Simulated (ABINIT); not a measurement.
# Ag3SI (Pm-3m): G0W0 on several meshes in ABINIT, part 2 of 2

Aim: the GW shift of Ag3SI (Pm-3m) against the k mesh.

ABINIT 10.8.3; PBEsol and many-body steps on it, plane waves. Known limits of the many-body steps: not at the basis limit; d shell near the gap, gap tends to lie low; no spin-orbit coupling; coarse k mesh.

So far. Step 4 (2×2×2): The gap on the mesh goes from 0.67 eV to 1.38 eV, a correction of +0.70 eV. Step 5 (Empty states on the mesh, 4×4×4 mesh, 122 bands): On this mesh the gap is 0.674 eV.

**7. 4×4×4**

This step: G0W0 on PBEsol, plane waves, norm-conserving pseudopotentials.

run.abi

```
acell 3*1.0 Angstrom
rprim 
  4.890000000000 0.000000000000 0.000000000000
  0.000000000000 4.890000000000 0.000000000000
  0.000000000000 0.000000000000 4.890000000000
ntypat 3
znucl 47 16 53
natom 5
typat 1 1 1 2 3
xred 
  0.500000000000 0.500000000000 0.000000000000
  0.000000000000 0.500000000000 0.500000000000
  0.500000000000 0.000000000000 0.500000000000
  0.500000000000 0.500000000000 0.500000000000
  0.000000000000 0.000000000000 0.000000000000
pp_dirpath "pseudos"
pseudos "Ag.upf, S.upf, I.upf"
ecut 37
ngkpt 4 4 4
nshiftk 1
shiftk 0 0 0
kptopt 1
chksymbreak 0
istwfk *1
occopt 1
irdwfk 1
optdriver 4
nband 112
gwcalctyp 0
ecutsigx 37
symsigma 1
nkptgw 2
kptgw 
  0.5000000000 0.5000000000 0.0000000000
  0.0000000000 0.0000000000 0.0000000000
bdgw 
  34 37
  33 38
ecuteps 4.2
irdscr 1
ppmodel 1
indata_prefix "in"
outdata_prefix "out"
tmpdata_prefix "tmp"
```

Command:

```sh
> OMP_NUM_THREADS=1 mpirun -n 4 abinit run.abi > log
```

Numbers of over 12 decimals in the logs are rounded to 6 here.

What it wrote:

```text
.Version 10.8.3 of ABINIT. v10.8.2 released Aug 2026.

 Symmetries : space group Pm -3 m (#221); Bravais cP (primitive cubic)
[... echo of the input left out ...]
== DATASET  1 ==================================================================
-   mpi_nproc: 4, omp_nthreads: 1 (-1 if OMP is not activated)

--- !DatasetInfo
iteration_state: {dtset: 1, }
dimensions: {natom: 5, nkpt: 10, mband: 112, nsppol: 1, nspinor: 1, nspden: 1, mpw: 8496, }
cutoff_energies: {ecut:  37.0, pawecutdg:  -1.0, }
electrons: {nelect:   7.00000000E+01, charge:   0.00000000E+00, occopt:   1.00000000E+00, tsmear:   1.00000000E-02, }

 SIGMA: Calculation of the GW corrections

 Based on a program developped by R.W. Godby, V. Olevano, G. Onida, and L. Reining.
 Incorporated in ABINIT by V. Olevano, G.-M. Rignanese, and M. Torrent.
.Using double precision arithmetic ; gwpc =  8

[... cell and pseudopotentials left out ...]
--------------------------------------------------------------------------------

 ==== K-mesh for the wavefunctions ====
 Number of points in the irreducible wedge :    10
[... list of points left out ...]
 Together with 48 symmetry operations and time-reversal symmetry
 yields    64 points in the full Brillouin Zone.

 ==== Q-mesh for screening function ====
 Number of points in the irreducible wedge :    10
[... list of points left out ...]
 Together with 48 symmetry operations and time-reversal symmetry
 yields    64 points in the full Brillouin Zone.

 vcoul_init : cutoff-mode = AUXILIARY_FUNCTION
 q-points for optical limit:   1
     1)      0.000010    0.000020    0.000030
 setmesh: FFT mesh size selected  =    54x   54x   54
          total number of points  =       157464

 Number of electrons calculated from density =   70.0000; Expected =   70.0000
[...]
number of omega for Sigma on real axis              0
 max omega for Sigma on real axis  [eV]           0.00
 zcut for avoiding poles [eV]                     0.10

 EPSILON^-1 parameters (SCR file):
 dimension of the eps^-1 matrix on file            341
 dimension of the eps^-1 matrix used               341
 number of plane-waves for wavefunctions          8409
 number of bands                                   112
 number of q-points in IBZ                          10
 number of frequencies                               2
 number of real frequencies                          1
 number of imag frequencies                          1

 matrix elements of self-energy operator (all in [eV])

 Perturbative Calculation

--- !SelfEnergy_ee
iteration_state: {dtset: 1, }
kpoint     : [   0.500,    0.500,    0.000, ]
spin       : 1
KS_gap     :    0.904
QP_gap     :    1.808
Delta_QP_KS:    0.904
data: !SigmaeeData |
     Band     E0 <VxcDFT>   SigX SigC(E0)      Z dSigC/dE  Sig(E)    E-E0       E
       34   5.745 -17.385 -20.558   2.957   0.792  -0.262 -17.556  -0.171   5.574
       35   5.745 -17.385 -20.558   2.957   0.792  -0.262 -17.556  -0.171   5.574
       36   6.650 -11.417  -7.126  -3.391   0.814  -0.228 -10.684   0.733   7.383
[...]
--- !SelfEnergy_ee
iteration_state: {dtset: 1, }
kpoint     : [   0.000,    0.000,    0.000, ]
spin       : 1
KS_gap     :    2.364
QP_gap     :    3.440
Delta_QP_KS:    1.076
data: !SigmaeeData |
     Band     E0 <VxcDFT>   SigX SigC(E0)      Z dSigC/dE  Sig(E)    E-E0       E
[...]
37   7.703 -12.986  -8.833  -3.200   0.814  -0.229 -12.211   0.775   8.478
       38   7.703 -12.986  -8.833  -3.200   0.814  -0.229 -12.211   0.775   8.478

== END DATASET(S) ==============================================================
================================================================================

 -outvars: echo values of variables after computation  --------
           etotal      0.0000000000E+00
            nband         112
             nkpt          10
          spgroup         221
 [... the other variables as echoed above ...]

 Calculation completed.
```

It took 37 s on 4 MPI ranks of Intel Xeon Platinum 8175M at 2.50GHz (Skylake/Cascade Lake), shared host; peak memory 2.2 GiB; 2.5 min of CPU time.

Numbers from this step:

```yaml
g0w0_gap_on_the_points_computed: 1.568 eV
starting_gap_on_the_mesh: 0.6743 eV
k_of_the_valence_top: 0.5, 0.5, 0
k_of_the_conduction_bottom: 0, 0, 0
z_at_the_valence_top: 0.792
z_at_the_conduction_bottom: 0.805
least_direct_g0w0_gap_on_the_computed_points: 1.809 eV
```

Against G0W0 in ABINIT (2×2×2 mesh, 112 bands, screening to 114.3 eV, Godby-Needs plasmon pole), the gap moves by +0.191 eV.

**8. The runs together**

Times are wall times on 4 MPI ranks of Intel Xeon Platinum 8175M at 2.50GHz (Skylake/Cascade Lake), shared host, good to a factor of about two. A run's time includes the screening step that it read.

```tsv
run	mesh	bands	screening cutoff (eV)	DFT gap (eV)	gap on the mesh (eV)	direct (eV)	ε∞ used	time
2×2×2	2×2×2	112	114.3	0.674	1.377	1.599	22.47	85 s
4×4×4	4×4×4	112	114.3	0.674	1.568	1.809	9.37	6.5 min
```

**9. Outcome**

| Property | Result |
| --- | --- |
| 2×2×2 | 1.377 eV |
| 4×4×4 | 1.568 eV |
| known limits | not at the basis limit; d shell near the gap, gap tends to lie low; no spin-orbit coupling; coarse k mesh |

**Reading.** 4×4×4: +0.191 eV against 2×2×2. Bands and cutoff are finite, so the gap is not at the basis limit. The miss can reach some tenths of an eV and take either sign; the mesh is an error of its own. In the G0W0 runs levels were corrected at 2 k points alone, so a gap called «on the mesh» is the least over those, and an edge elsewhere would be missed. The 2×2×2 mesh is coarse for this cell, which bears on the long-range parts of exchange and screening. A d shell, filled or nearly so, lies near the gap. One-shot GW converges very slowly in bands there, not always from below, and on a semilocal start the gap tends to come out low; starts rich in exact exchange can overshoot instead. The many-body steps are scalar-relativistic: spin-orbit coupling is not in them.

[Paths, hosts, dates, memory and timing lines, banners, echoed tables and standing remarks are left out of the program output.]

[Logs are printed without paths, hosts, clocks, repeated set-up lines and the standing remarks that a program may print on its own settings, such as how far it seeks lower states.]

[Runs of the session that timed out or met a known fault of the program may be left out.]

[Hosts, paths, dates, database ids (printed as entryN), source tags and the programs' standing remarks are cut or masked in the printed files.]

[G0W0 gaps are taken among the corrected bands and points alone; a level outside them can change the order at an edge.]

[Where the unnamed code stands beside ABINIT at settings called matched, ABINIT's density can come from a denser mesh and the files from another edition; pairs whose starting gaps differed by over 0.03 eV were left out, so agreement reads better than it is.]
